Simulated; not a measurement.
# YbAl3 (Pm-3m): vibrational entropy S against temperature, fitted and tested on a withheld row

System: YbAl3 (Pm-3m), 1 Yb and 3 Al in the cell. Cell as run: a = 4.175, b = 4.175, c = 4.175 Å, angles 90.0, 90.0, 90.0°, 4 atoms. From the study “Lattice dynamics of YbAl3 (Pm-3m)”.

Method: DFT PBEsol, scalar-relativistic, plane waves, PAW. Settings shared by all rows: cutoff 420 eV, 12×12×12 k-mesh, 4×4×4 q-mesh, Methfessel-Paxton occupations, smearing width 0.2 eV. The program's warnings: eigensolver not converged. The phonon runs are without spin polarisation, although the cell has an odd electron count. The 4f shell is treated without a U, so valence and screening may be off. Spin-orbit coupling is left out, which can matter for the heavy elements here. A phonon run warned that its eigensolver left some bands unconverged in a pass. These are harmonic frequencies at zero temperature: anharmonic shifts, linewidths and thermal expansion are left out.

Harmonic thermodynamic functions per atom, from the density of states. Interpolated from a 4×4×4 q mesh.

Results; the value marked ? is withheld:

| temperature (K) | vibrational entropy S (J/mol-atom/K) |
| --- | --- |
| 0 | 0.00 |
| 50 | 1.89 |
| 100 | 7.94 |
| 200 | 20.04 |
| 300 | ? |
| 400 | 35.70 |
| 500 | 41.06 |
| 600 | 45.49 |
| 700 | 49.27 |
| 800 | 52.55 |
| 900 | 55.46 |
| 1000 | 58.06 |

Choose a law, fit it, and give the withheld vibrational entropy S (temperature = 300 K).

**Law.** At high temperature the harmonic entropy is S = 3R [ln(T/θ₀) + 1] + b/T², with kθ₀ the geometric mean of ħω, so S − 3R ln T is a straight line in 1/T² (3R = 24.943 J/(mol K), T in K). Only rows from 300 K up are used. In symbols, S − 3R ln T = c0 + c1 (10⁴/T²), with vibrational entropy S in J/mol-atom/K.

**Fit.** Least squares on 7 rows: the means are 0.026951 for 10⁴/T² and -114.079 for S − 3R ln T; the sums about the means are Sxx = 0.00210642 and Sxy = 0.019788. So c1 = Sxy/Sxx = 9.3941 and c0 = -114.079 − c1 × 0.026951 = -114.332.

| temperature (K) | 10⁴/T² | S − 3R ln T | computed | fit | computed − fit |
| --- | --- | --- | --- | --- | --- |
| 400 | 0.0625 | -113.7475 | 35.70 | 35.703 | -0.003 |
| 500 | 0.04 | -113.9535 | 41.06 | 41.057 | 0.003 |
| 600 | 0.027778 | -114.0712 | 45.49 | 45.490 | 0.000 |
| 700 | 0.020408 | -114.1362 | 49.27 | 49.266 | 0.004 |
| 800 | 0.015625 | -114.1869 | 52.55 | 52.552 | -0.002 |
| 900 | 0.012346 | -114.2149 | 55.46 | 55.459 | 0.001 |
| 1000 | 0.01 | -114.2429 | 58.06 | 58.065 | -0.005 |

The intercept is 3R (1 − ln θ₀), so θ₀ = exp(1 − c0/3R) = 266 K, or 185 cm⁻¹.

**Prediction.** At temperature = 300 K, 10⁴/T² = 0.11111, the fit gives S − 3R ln T = -113.2882, so the law predicts 28.984 J/mol-atom/K. The computed value is 28.96 J/mol-atom/K, 0.024 below the prediction (0.1 % of it). The row lies beyond the fitted rows, so this is an extrapolation.

So the prediction fails: the law follows the fitted rows but not this one.

Run time: 21 min on 4 threads of Arm Neoverse V2, shared host (DFPT phonons, PBEsol, YbAl3, 4 atoms, k-mesh 12×12×12, cutoff 420 eV, q-mesh 4×4×4).

[Hosts, paths, dates, database ids (printed as entryN), source tags and the programs' standing remarks are cut or masked in the printed files.]
